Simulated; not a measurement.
# Effective band structure of SrAlSi with a Si vacancy

Aim: the bands of SrAlSi with a Si vacancy unfolded onto the small cell's zone, to see what the defect does to them.

Program: an electronic-structure code. Level of theory: DFT, PBEsol, plane-wave PAW, default files, scalar-relativistic. Results are calculated unless marked as measured.

This is a report of a sequence of runs, with most program output left out.

## (1) The host crystal

It takes space group P-6m2 (No. 187, hexagonal). The conventional cell has a = 4.250 Å, b = 4.250 Å, c = 4.779 Å, α = 90.00°, β = 90.00°, γ = 120.00°. Nearest to Sr lie 6 Si at 3.43 Å and 6 Al at 3.43 Å. Si has 3 Al at 2.45 Å and 6 Sr at 3.43 Å nearest. Nearest to Al lie 3 Si at 2.45 Å and 6 Sr at 3.43 Å. Farther neighbours are not listed.

## (2) The host crystal

The perfect host is the reference for the supercell.

input.yaml

```yaml
crystal:
  lattice:
    - [4.2497802178, 0.0, 0.0]
    - [-2.1248901089, 3.6804176291, 0.0]
    - [0.0, 0.0, 4.77949609]
  atoms:
    - { symbol: Sr, position: [0.0, 0.0, 0.0] }
    - { symbol: Si, position: [0.3333333333, 0.6666666667, 0.5] }
    - { symbol: Al, position: [0.6666666667, 0.3333333333, 0.5] }
kpoints:
  mp_grid: { grid: [6, 6, 6] }
scf:
  occupations: { method: fermi_dirac, width: 0.05 }
  n_extra_bands: 4
hamiltonian:
  xc: pbesol
  pseudopotentials: { kind: paw }
output:
  forces: true
  stress: true
```

The run is started by

```
$ dft run input.yaml --threads 2 --pin off --max-ram 6144MiB --backend cpu --events-out ev --progress --plain --runs-dir out
```

Wall time 1.5 s (2 threads of Arm Neoverse V2, shared host); peak memory 0.32 GiB; 2.7 s of CPU time.

Numbers from this step:

| Item | Value |
| --- | --- |
| free energy | -4639.5014 eV |
| energy at zero smearing | -4639.4951 eV |
| smearing term TS | 0.01250 eV |
| Fermi energy | 7.123 eV |
| symmetry operations | 12 |
| pressure | -1.343 GPa |

The run ends at a pressure of -1.34 GPa.

## (3) Relaxation

System of this step: Sr8Al8Si7. The cell holds 23 atoms: 8 Sr, 7 Si and 8 Al. Its edges and angles: a = 8.776 Å, b = 8.776 Å, c = 9.751 Å, α = 105.5°, β = 74.5°, γ = 66.0°. It derives from SrAlSi. How the cell was made: vacancy; removed: Si. Nearest the centre at fractional (0.583, 0.083, 0.000): Al17 at 2.45 Å, Al18 at 2.45 Å, Al23 at 2.45 Å, Sr1 at 3.43 Å, Sr7 at 3.43 Å, Sr5 at 3.43 Å, Sr2 at 3.43 Å, Sr6 at 3.43 Å.

Atoms near a foreign or missing neighbour move off the ideal sites, so they are relaxed first.

input.yaml

```yaml
crystal:
  lattice:
    - [0.0, -7.3608352582, -4.77949609]
    - [0.0, -7.3608352582, 4.77949609]
    - [-8.4995604356, 0.0, -4.77949609]
  atoms:
    - { symbol: Sr, position: [0.875, 0.625, 0.75] }
    - { symbol: Sr, position: [0.625, 0.875, 0.25] }
    - { symbol: Sr, position: [0.75, 0.25, 0.5] }
    - { symbol: Sr, position: [0.25, 0.75, 0.5] }
    - { symbol: Sr, position: [0.375, 0.125, 0.75] }
    - { symbol: Sr, position: [0.5, 0.5, 0.0] }
    - { symbol: Sr, position: [0.125, 0.375, 0.25] }
    - { symbol: Sr, position: [0.0, 0.0, 0.0] }
    - { symbol: Si, position: [0.4583333333, 0.7083333333, 0.75] }
    - { symbol: Si, position: [0.2083333333, 0.9583333333, 0.25] }
    - { symbol: Si, position: [0.3333333333, 0.3333333333, 0.5] }
    - { symbol: Si, position: [0.8333333333, 0.8333333333, 0.5] }
    - { symbol: Si, position: [0.9583333333, 0.2083333333, 0.75] }
    - { symbol: Si, position: [0.0833333333, 0.5833333333, 0.0] }
    - { symbol: Si, position: [0.7083333333, 0.4583333333, 0.25] }
    - { symbol: Al, position: [0.6666666667, 0.6666666667, 0.5] }
    - { symbol: Al, position: [0.4166666667, 0.9166666667, 0.0] }
    - { symbol: Al, position: [0.5416666667, 0.2916666667, 0.25] }
    - { symbol: Al, position: [0.0416666667, 0.7916666667, 0.25] }
    - { symbol: Al, position: [0.1666666667, 0.1666666667, 0.5] }
    - { symbol: Al, position: [0.2916666667, 0.5416666667, 0.75] }
    - { symbol: Al, position: [0.9166666667, 0.4166666667, 0.0] }
    - { symbol: Al, position: [0.7916666667, 0.0416666667, 0.75] }
kpoints:
  mp_grid: { grid: [4, 4, 4] }
scf:
  occupations: { method: fermi_dirac, width: 0.05 }
  n_extra_bands: 24
hamiltonian:
  xc: pbesol
  pseudopotentials: { kind: paw }
output:
  forces: true
relax:
  f_tol: 0.04
  max_steps: 40
```

Wall time 2.3 min (2 threads); peak memory 1.3 GiB; 4.6 min of CPU time.

The steps of the relaxation:

| step | energy less that of the first step (eV) | largest force component (eV/Å) |
| --- | --- | --- |
| 1 | 0.0000 | 0.4721 |
| 2 | -0.1234 | 0.1976 |
| 3 | -0.1524 | 0.0268 |
| 4 | -0.1524 | 0.0268 |

Forces are held to the 4 operations that the run works with; a distortion that breaks them can't arise in this run.

The atoms that moved most (Å):

| atom | dx | dy | dz | length |
| --- | --- | --- | --- | --- |
| Al23 | -0.197 | 0.055 | 0.000 | 0.205 |
| Al18 | 0.197 | 0.055 | 0.000 | 0.205 |
| Al17 | 0.000 | -0.161 | 0.000 | 0.161 |
| Sr6 | 0.000 | -0.076 | 0.057 | 0.095 |
| Sr8 | 0.000 | -0.076 | -0.057 | 0.095 |
| Si12 | -0.080 | -0.019 | 0.000 | 0.082 |
| Si11 | 0.080 | -0.019 | 0.000 | 0.082 |
| Al21 | 0.034 | 0.037 | 0.000 | 0.050 |

Numbers from this step:

```yaml
free_energy: -36492.3844 eV
energy_at_zero_smearing: -36492.3380 eV
smearing_term_ts: 0.09287 eV
fermi_energy: 6.746 eV
symmetry_operations: 4
```

The relaxation ends 6.6 meV an atom lower, with a largest force component of 0.027 eV/Å.

## (4) Unfolding onto the small cell

The supercell folds the bands of 8 small cells together. Projecting each state on the small cell's wave vectors undoes that and gives the initial-state part of what angle-resolved photoemission maps, without matrix elements.

input.yaml

```yaml
crystal:
  lattice:
    - [0.0, -7.3608352582, -4.77949609]
    - [0.0, -7.3608352582, 4.77949609]
    - [-8.4995604356, 0.0, -4.77949609]
  atoms:
    - { symbol: Sr, position: [0.8755183045, 0.6227742464, 0.748468399] }
    - { symbol: Sr, position: [0.6239867035, 0.8743058474, 0.251531601] }
    - { symbol: Sr, position: [0.7473847272, 0.2473847272, 0.5] }
    - { symbol: Sr, position: [0.2473847272, 0.7473847272, 0.5] }
    - { symbol: Sr, position: [0.3743058474, 0.1239867035, 0.748468399] }
    - { symbol: Sr, position: [0.4992380305, 0.511125424, 0.0] }
    - { symbol: Sr, position: [0.1227742464, 0.3755183045, 0.251531601] }
    - { symbol: Sr, position: [0.011125424, -0.0007619695, 0.0] }
    - { symbol: Si, position: [0.4546639038, 0.7082631854, 0.7535992817] }
    - { symbol: Si, position: [0.2082631854, 0.9546639038, 0.2464007183] }
    - { symbol: Si, position: [0.3393469676, 0.3299624058, 0.4906154382] }
    - { symbol: Si, position: [0.8299624058, 0.8393469676, 0.5093845618] }
    - { symbol: Si, position: [0.9590055422, 0.2065751139, 0.7475695716] }
    - { symbol: Si, position: [0.0842322686, 0.5842322686, 0.0] }
    - { symbol: Si, position: [0.7065751139, 0.4590055422, 0.2524304284] }
    - { symbol: Al, position: [0.6654433416, 0.6681547271, 0.5027113854] }
    - { symbol: Al, position: [0.4276069992, 0.9276069992, 0.0] }
    - { symbol: Al, position: [0.5495684575, 0.2763379079, 0.2267694504] }
    - { symbol: Al, position: [0.037185021, 0.7911369704, 0.2539519494] }
    - { symbol: Al, position: [0.1681547271, 0.1654433416, 0.4972886146] }
    - { symbol: Al, position: [0.2911369704, 0.537185021, 0.7460480506] }
    - { symbol: Al, position: [0.9174658439, 0.4174658439, 0.0] }
    - { symbol: Al, position: [0.7763379079, 0.0495684575, 0.7732305496] }
kpoints:
  mp_grid: { grid: [4, 4, 4] }
scf:
  occupations: { method: fermi_dirac, width: 0.05 }
  n_extra_bands: 29
hamiltonian:
  xc: pbesol
  pseudopotentials: { kind: paw }
output:
  forces: true
  stress: true
  dos:
    projected:
      site_lists:
        Sr: [0, 1, 2, 3, 4, 5, 6, 7]
        Si: [8, 9, 10, 11, 12, 13, 14]
        Al: [15, 16, 17, 18, 19, 20, 21, 22]
    de: 0.05
    e_range: [-30, 12]
    method: { smearing: { sigma: 0.1, scheme: gaussian } }
  eigenstates:
    kpoints:
      - [0.0, 0.0, 0.0]
      - [-0.0625, -0.0625, -0.125]
      - [-0.125, -0.125, -0.25]
      - [-0.1875, -0.1875, -0.375]
      - [-0.25, -0.25, -0.5]
      - [-0.3125, -0.3125, 0.375]
      # [... 36 more points ...]
      - [-0.41666583, -0.41666583, -0.22222167]
      - [-0.499999, -0.499999, -0.166666]
    e_range: [-9.0, 4.0]
    unfold: { supercell_matrix: [[-1, -2, -1], [-1, -2, 1], [-2, 0, -1]] }
```

Run time: 4.8 min. Hardware: 2 threads; peak memory 2 GiB; 9.6 min of CPU time.

Numbers from this step:

| Property | Result |
| --- | --- |
| pressure | -1.291 GPa |
| zero of energy | Fermi level |
| share of occupied states in no projected shell | 0.0214 of the occupied states in the window |
| DOS at the Fermi level | 11.21 states/eV/cell |

A(k,E), total over k along the path and E. Zero: Fermi level.

Values in eV⁻¹, 12 rows by 16 columns, each cell a mean:
```
1.33 1.23 1.64 1.70 1.04 0.91 0.96 1.11 1.24 1.01 2.18 1.88 0.63 0.23 0.85 0.63
0.90 0.76 1.10 0.59 0.78 1.07 1.34 1.31 0.97 1.91 2.35 1.86 0.38 0.25 0.51 0.62
0.48 0.59 0.32 0.80 0.74 0.48 1.00 0.53 0.53 0.98 0.90 0.86 0.95 0.69 0.26 0.11
1.56 1.13 1.06 0.80 0.73 0.83 0.39 0.92 1.58 1.12 0.97 0.71 0.70 0.39 0.28 0.37
1.12 1.00 0.95 0.84 0.70 0.69 0.73 1.05 1.13 0.60 0.43 0.59 0.42 1.00 1.19 1.24
0.80 0.74 0.70 0.65 0.17 0.14 0.56 0.85 0.77 0.74 0.35 0.49 0.82 1.28 1.00 0.43
0.14 0.37 0.14 0.28 0.55 0.39 0.54 0.39 0.13 0.48 0.31 0.44 0.92 0.22 0.39 0.74
0.06 0.30 0.23 0.11 0.39 0.61 0.47 0.19 0.06 0.08 0.63 0.63 0.43 0.25 0.16 0.17
0.04 0.13 0.55 0.53 0.78 0.79 0.39 0.07 0.04 0.05 0.07 0.08 0.20 0.67 0.76 0.74
0.02 0.03 0.20 0.42 0.21 0.16 0.07 0.02 0.02 0.02 0.03 0.03 0.04 0.10 0.14 0.21
0.01 0.03 0.22 0.47 0.55 0.54 0.11 0.02 0.01 0.01 0.03 0.04 0.08 0.32 0.44 0.55
0.02 0.30 0.56 0.30 0.19 0.21 0.64 0.18 0.02 0.03 0.22 0.45 0.67 0.45 0.32 0.19
```
Columns: k along the path (Å⁻¹) from 0 to 4.34 (not evenly spaced); rows upwards: E (eV) from -8.7 to 3.47.

Peaks of A(k,E) at the labelled points: for each region the eleven nearest the zero at most, each over 6 % of that point's highest, less those above the energy where the solved bands run out; weight and spread sum the levels within three half widths or 0.3 eV, so near peaks share levels. Peaks of the spectral function, the first 40 of 53 rows:

| point | weight on | E (eV) | A (1/eV) | weight near the peak | rms spread of levels (eV) |
| --- | --- | --- | --- | --- | --- |
| Γ | total | -2.08 | 0.593 | 0.607 | 0.307 |
| Γ | total | -1.48 | 2.837 | 1.564 | 0.09 |
| Γ | total | -0.12 | 3.095 | 2.095 | 0.162 |
| Γ | total | 1.34 | 1.671 | 0.748 | 0.049 |
| Γ | total | 2.52 | 1.301 | 1.393 | 0.295 |
| Γ | total | 2.96 | 2.407 | 1.573 | 0.175 |
| M | total | -4.54 | 0.23 | 0.078 | 0 |
| M | total | -3.04 | 0.178 | 0.101 | 0.241 |
| M | total | -1.82 | 1.637 | 1.108 | 0.191 |
| M | total | -1.36 | 1.826 | 1.249 | 0.2 |
| M | total | -0.42 | 1.652 | 1.165 | 0.193 |
| M | total | -0.06 | 1.336 | 1.326 | 0.251 |
| M | total | 1.08 | 0.45 | 0.143 | 0.087 |
| M | total | 1.66 | 1.25 | 0.808 | 0.216 |
| M | total | 2.1 | 0.943 | 0.863 | 0.263 |
| M | total | 2.82 | 1.738 | 1.662 | 0.193 |
| M | total | 3.14 | 2.894 | 2.388 | 0.227 |
| K | total | -7.42 | 1.441 | 0.757 | 0.095 |
| K | total | -5.46 | 1.531 | 1.014 | 0.153 |
| K | total | -5.18 | 1.063 | 1.034 | 0.161 |
| K | total | -3.88 | 1.781 | 0.889 | 0.062 |
| K | total | -1.02 | 1.255 | 0.77 | 0.18 |
| K | total | 0.14 | 2.34 | 1.206 | 0.11 |
| K | total | 1.82 | 0.574 | 0.679 | 0.263 |
| K | total | 2.2 | 1.35 | 0.985 | 0.24 |
| K | total | 2.68 | 2.23 | 1.306 | 0.131 |
| K | total | 3.32 | 0.916 | 0.523 | 0.217 |
| A | total | -3.96 | 2.103 | 0.999 | 0.028 |
| A | total | -1.54 | 1.079 | 0.647 | 0.133 |
| A | total | -0.02 | 1.745 | 1.103 | 0.112 |
| A | total | 1.56 | 4.27 | 2.478 | 0.149 |
| A | total | 2.64 | 4.098 | 2.44 | 0.169 |
| A | total | 3.44 | 2.027 | 1.095 | 0.178 |
| L | total | -7.7 | 1.436 | 0.723 | 0.049 |
| L | total | -5.52 | 0.795 | 0.508 | 0.192 |
| L | total | -5.06 | 1.293 | 0.615 | 0.045 |
| L | total | -4.42 | 0.369 | 0.125 | 0 |
| L | total | -2.08 | 1.621 | 1.555 | 0.2 |
| L | total | -1.72 | 2.109 | 1.651 | 0.211 |
| L | total | -1.04 | 2.177 | 1.037 | 0.064 |

The DOS has structure finer than the step of the table below, so its rows give means over 1 eV, whole bins alone (the curve runs from -19.2 to 3.23 eV). Peaks (eV: height): total -17.3: 192, -1.5: 26.4; Si 3p -5.6: 4.53, -1.5: 15.4, -0.3: 3.13; Al 3p -2.1: 5.71, -1.5: 8.63, -0.6: 7.84, 0.1: 5.30; Al 3s -8.2: 1.91, -5.6: 4.74, -0.5: 1.55, 1.8: 1.59; Si 3s -8.2: 5.59, -7.8: 8.00, 1.8: 1.24.

* holds the states left over by the projection beside any projected weight of its own. The DOS by E, zero at the Fermi level; means over each step; 7 of 9 lines; values in states/eV/cell:

| E (eV) | total | Si 3p | Al 3p | Al 3s | Si 3s | Sr 4d* | Sr 5s |
| --- | --- | --- | --- | --- | --- | --- | --- |
| -18 | 1.34 | 0.0108 | 0.0217 | 0.00545 | 0.00255 | 0 | 0.00228 |
| -17 | 46.7 | 0.263 | 0.482 | 0.0771 | 0.0360 | 0 | 0.0643 |
| -16 | 0 | 0 | 0 | 0 | 0 | 0 | 0 |
| -15 | 0 | 0 | 0 | 0 | 0 | 0 | 0 |
| -14 | 0 | 0 | 0 | 0 | 0 | 0 | 0 |
| -13 | 0 | 0 | 0 | 0 | 0 | 0 | 0 |
| -12 | 0 | 0 | 0 | 0 | 0 | 0 | 0 |
| -11 | 0 | 0 | 0 | 0 | 0 | 0 | 0 |
| -10 | 0.00327 | 0 | 5.9e-5 | 8.4e-4 | 0.00138 | 0 | 9.5e-4 |
| -9 | 4.03 | 0.110 | 0.381 | 1.01 | 1.89 | 0.00974 | 0.554 |
| -8 | 9.41 | 0.318 | 2.23 | 1.26 | 5.09 | 0.0395 | 0.329 |
| -7 | 0.549 | 0.00792 | 0.170 | 0.0249 | 0.332 | 0.00264 | 0.00365 |
| -6 | 2.19 | 0.943 | 0.0961 | 0.969 | 0.0351 | 0.0162 | 0.104 |
| -5 | 6.95 | 2.89 | 0.726 | 2.53 | 0.452 | 0.0643 | 0.208 |
| -4 | 4.59 | 1.79 | 1.00 | 0.999 | 0.406 | 0.0591 | 0.299 |
| -3 | 9.55 | 4.34 | 3.24 | 0.633 | 0.333 | 0.151 | 0.736 |
| -2 | 14.9 | 8.21 | 4.75 | 0.451 | 0.196 | 0.436 | 0.639 |
| -1 | 9.70 | 4.09 | 4.10 | 0.297 | 0.0850 | 0.722 | 0.299 |
| 0 | 11.4 | 2.31 | 4.83 | 0.932 | 0.326 | 2.37 | 0.602 |
| 1 | 9.55 | 1.72 | 2.83 | 0.886 | 0.587 | 2.89 | 0.614 |
| 2 | 13.5 | 1.86 | 3.51 | 1.19 | 0.894 | 4.85 | 1.15 |

Sums over each group's atoms; a table of it gives point samples, which can step over narrow peaks. DOS of the group against E, zero at the Fermi level; values in states/eV:

| E (eV) | Si: Si 3p | Al: Al 3p | Al: Al 3s | Si: Si 3s | Sr: Sr 5s | Sr: Sr 5p | Sr: Sr 4p |
| --- | --- | --- | --- | --- | --- | --- | --- |
| -18 | 0 | 0 | 0 | 0 | 0 | 0 | 0 |
| -17 | 0.0723 | 0.117 | 0.0109 | 0.00512 | 0.0192 | 0 | 0.307 |
| -16 | 0 | 0 | 0 | 0 | 0 | 0 | 0 |
| -15 | 0 | 0 | 0 | 0 | 0 | 0 | 0 |
| -14 | 0 | 0 | 0 | 0 | 0 | 0 | 0 |
| -13 | 0 | 0 | 0 | 0 | 0 | 0 | 0 |
| -12 | 0 | 0 | 0 | 0 | 0 | 0 | 0 |
| -11 | 0 | 0 | 0 | 0 | 0 | 0 | 0 |
| -10 | 0 | 0 | 0 | 0 | 0 | 0 | 0 |
| -9 | 0.0946 | 0.313 | 1.19 | 2.08 | 0.735 | 0.0755 | 0 |
| -8 | 0.358 | 2.19 | 1.35 | 5.01 | 0.337 | 0.153 | 0 |
| -7 | 0 | 1.4e-4 | 1.0e-5 | 2.7e-4 | 0 | 7.7e-6 | 0 |
| -6 | 0.0270 | 0.00281 | 0.0249 | 4.2e-4 | 0.00373 | 5.0e-4 | 0 |
| -5 | 2.81 | 0.756 | 2.37 | 0.481 | 0.175 | 0.0722 | 0 |
| -4 | 1.70 | 0.797 | 1.09 | 0.453 | 0.180 | 0.0264 | 0 |
| -3 | 4.11 | 3.21 | 0.500 | 0.266 | 0.707 | 0.120 | 0 |
| -2 | 8.12 | 5.00 | 0.461 | 0.189 | 0.715 | 0.224 | 0 |
| -1 | 0.983 | 1.18 | 0.0101 | 0.00271 | 0.137 | 0.0304 | 0 |
| 0 | 2.48 | 4.98 | 0.856 | 0.296 | 0.630 | 0.0526 | 0 |
| 1 | 1.51 | 2.48 | 0.867 | 0.565 | 0.520 | 0.0217 | 0 |
| 2 | 1.71 | 3.36 | 1.13 | 0.838 | 1.01 | 0.0222 | 0 |
| 3 | 1.35 | 2.44 | 0.644 | 0.735 | 2.42 | 0.0204 | 0 |

Simulated valence spectra by photon energy, shown to 13 eV, since a deeper line would dwarf them at some energies; the 100 % can be that line's tail at the edge; this run's widths, added to any smearing of the DOS itself: Gaussian 0.35 eV, Lorentzian 0.05 eV. Intensity against binding energy, zero at the Fermi level; values in % of the maximum within 13 eV:

| binding energy (eV) | 21.2 eV | 150 eV | 1486.7 eV | 5950 eV |
| --- | --- | --- | --- | --- |
| -1.0 | 0.497 | 0.383 | 0.301 | 0.216 |
| -0.5 | 1.56 | 0.951 | 0.712 | 0.471 |
| 0.0 | 54.5 | 26.2 | 19.8 | 12.2 |
| 0.5 | 87.1 | 52.2 | 38.3 | 25.2 |
| 1.0 | 24.9 | 22.2 | 11.1 | 5.54 |
| 1.5 | 76.7 | 98.5 | 42.8 | 17.9 |
| 2.0 | 47.9 | 74.9 | 36.2 | 20.6 |
| 2.5 | 35.8 | 60.5 | 33.8 | 23.2 |
| 3.0 | 24.8 | 45.4 | 26.5 | 19.7 |
| 3.5 | 17.6 | 33.0 | 24.3 | 20.8 |
| 4.0 | 12.7 | 23.9 | 22.2 | 19.2 |
| 4.5 | 13.9 | 26.5 | 26.3 | 22.9 |
| 5.0 | 19.3 | 37.5 | 37.0 | 31.7 |
| 5.5 | 23.9 | 45.8 | 46.3 | 40.2 |
| 6.0 | 2.23 | 4.30 | 4.49 | 3.97 |
| 6.5 | 0.363 | 0.774 | 1.04 | 0.989 |
| 7.0 | 0.601 | 1.51 | 2.30 | 2.28 |
| 7.5 | 13.9 | 37.3 | 57.5 | 57.3 |
| 8.0 | 21.6 | 56.5 | 88.3 | 88.9 |
| 8.5 | 15.7 | 40.2 | 65.7 | 67.6 |
| 9.0 | 9.59 | 24.4 | 42.6 | 45.8 |
| 9.5 | 1.18 | 3.01 | 5.53 | 6.11 |
| 10.0 | 0.144 | 0.399 | 0.848 | 0.886 |
| 10.5 | 0.0850 | 0.260 | 0.652 | 0.680 |
| 11.0 | 0.0603 | 0.212 | 0.620 | 0.647 |
| 11.5 | - | 0.194 | 0.649 | 0.680 |
| 12.0 | - | 0.193 | 0.721 | 0.759 |
| 12.5 | - | 0.205 | 0.839 | 0.885 |

Maxima picked by a test of local sharpness, so broad peaks and shoulders can be missing; peaks within 0.45 eV of a curve's cut are left out. Valence peaks, by row:

| photon energy (eV) | binding energy (eV) | height (% of the maximum within 13 eV) | main shell | its share (%) |
| --- | --- | --- | --- | --- |
| 21.2 | 7.8 | 24.31 | Si 3s | 57.88 |
| 21.2 | 5.4 | 25.26 | Si 3p | 39.75 |
| 21.2 | 1.5 | 77.79 | Sr 4d* | 49.41 |
| 21.2 | 0.3 | 100 | Sr 4d* | 81.64 |
| 150 | 17.3 | 841.8 | Sr 4p | 98.94 |
| 150 | 7.8 | 64.51 | Si 3s | 71.39 |
| 150 | 5.4 | 48.56 | Si 3p | 49.45 |
| 150 | 1.5 | 100 | Si 3p | 72.52 |
| 150 | 0.35 | 55.22 | Al 3p | 35.43 |
| 1487 | 17.3 | 4442 | Sr 4p | 99.87 |
| 1487 | 7.8 | 100 | Si 3s | 84.19 |
| 1487 | 5.4 | 48.76 | Al 3s | 66.78 |
| 1487 | 3.15 | 27.32 | Si 3p | 33.89 |
| 1487 | 2.5 | 34.03 | Si 3p | 40.29 |
| 1487 | 1.5 | 43.4 | Si 3p | 60.17 |
| 1487 | 0.35 | 41.83 | Al 3s | 27.72 |
| 5950 | 17.3 | 4727 | Sr 4p | 99.9 |
| 5950 | 7.8 | 100 | Si 3s | 86.36 |
| 5950 | 5.4 | 42.19 | Al 3s | 74.29 |
| 5950 | 3.35 | 21.73 | Al 3s | 29.19 |
| 5950 | 2.5 | 23.41 | Sr 5s | 28.71 |
| 5950 | 0.4 | 27.32 | Al 3s | 40.65 |

The intensity has structure finer than the step of the table below, so its rows give means over 1 eV, whole bins alone (the curve runs from -19.2 to 1.43 eV). Peaks (eV: height): Si K-beta -1.7: 99.9; Si K-beta, E along x -5.3: 52.1, -2.3: 67.7; Si K-beta, E along y -5.3: 51.4, -2.2: 71.4; Si K-beta, E along z -1.6: 176; Si L2,3 -7.8: 99.3.

Shapes are the site's partial DOS without matrix elements, which overweights lines from ligand s bands. The intensity by emission energy less the core level's binding energy, zero at the Fermi level; means over each step; 7 of 10 lines; values in % of the unpolarised maximum:

| emission energy less the core level's binding energy (eV) | Si K-beta | Si K-beta, E along x | Si K-beta, E along y | Si K-beta, E along z | Si L2,3 | Al K-beta | Al K-beta, E along x |
| --- | --- | --- | --- | --- | --- | --- | --- |
| -18 | 1.12 | 0.914 | 0.922 | 1.53 | 0.182 | 3.34 | 2.83 |
| -17 | 2.12 | 1.74 | 1.74 | 2.87 | 0.507 | 6.61 | 5.61 |
| -16 | 0.350 | 0.318 | 0.317 | 0.415 | 0.00652 | 0.762 | 0.691 |
| -15 | 0.227 | 0.224 | 0.225 | 0.231 | 0.00715 | 0.388 | 0.389 |
| -14 | 0.233 | 0.240 | 0.241 | 0.217 | 0.00953 | 0.367 | 0.395 |
| -13 | 0.271 | 0.287 | 0.288 | 0.237 | 0.0138 | 0.427 | 0.484 |
| -12 | 0.337 | 0.367 | 0.367 | 0.275 | 0.0223 | 0.564 | 0.672 |
| -11 | 0.449 | 0.507 | 0.508 | 0.332 | 0.0439 | 0.866 | 1.10 |
| -10 | 0.724 | 0.876 | 0.877 | 0.418 | 0.811 | 1.97 | 2.70 |
| -9 | 2.23 | 3.06 | 3.06 | 0.563 | 33.7 | 11.5 | 17.0 |
| -8 | 4.06 | 5.69 | 5.74 | 0.755 | 82.4 | 35.0 | 52.1 |
| -7 | 3.21 | 4.28 | 4.28 | 1.07 | 12.7 | 12.4 | 17.8 |
| -6 | 15.3 | 22.1 | 22.0 | 1.77 | 1.09 | 6.69 | 9.06 |
| -5 | 32.2 | 46.4 | 46.5 | 3.63 | 7.57 | 16.6 | 22.7 |
| -4 | 29.4 | 37.3 | 36.3 | 14.6 | 7.35 | 28.4 | 32.5 |
| -3 | 54.2 | 56.3 | 55.4 | 50.8 | 5.85 | 66.2 | 68.7 |
| -2 | 88.7 | 65.8 | 67.2 | 133 | 3.43 | 94.0 | 85.0 |
| -1 | 54.4 | 31.2 | 31.8 | 100 | 1.80 | 85.5 | 47.0 |
| 0 | 18.3 | 12.6 | 13.9 | 27.5 | 2.93 | 56.1 | 24.5 |

Sums over each group's atoms; left-over states aren't shared out by site. Site centres, by row:

| group | element | shell | occupied states | centre of occupied part (eV) | centre up to the window's top (eV) |
| --- | --- | --- | --- | --- | --- |
| Sr | Sr | 5s | 3.503 | -4.4 | -0.938 |
| Sr | Sr | 4p | 47.02 | -17.29 | -17.29 |
| Sr | Sr | 5p | 0.8125 | -4.125 | -3.602 |
| Si | Si | 3s | 9.039 | -7.293 | -5.454 |
| Si | Si | 3p | 24.29 | -2.86 | -2.017 |
| Al | Al | 3s | 8.894 | -5.225 | -3.479 |
| Al | Al | 3p | 19.93 | -3.147 | -1.534 |

(Part 1 of 2 ends here.)

[Logs are printed without paths, hosts, clocks, repeated set-up lines and the standing remarks that a program may print on its own settings, such as how far it seeks lower states.]

[Hosts, paths, dates, database ids (printed as entryN), source tags and the programs' standing remarks are cut or masked in the printed files.]

[Maps of the electrostatic potential energy from the program leave out the sawtooth potential of an applied field or a dipole correction, so their vacuum need not be flat; work functions include it.]
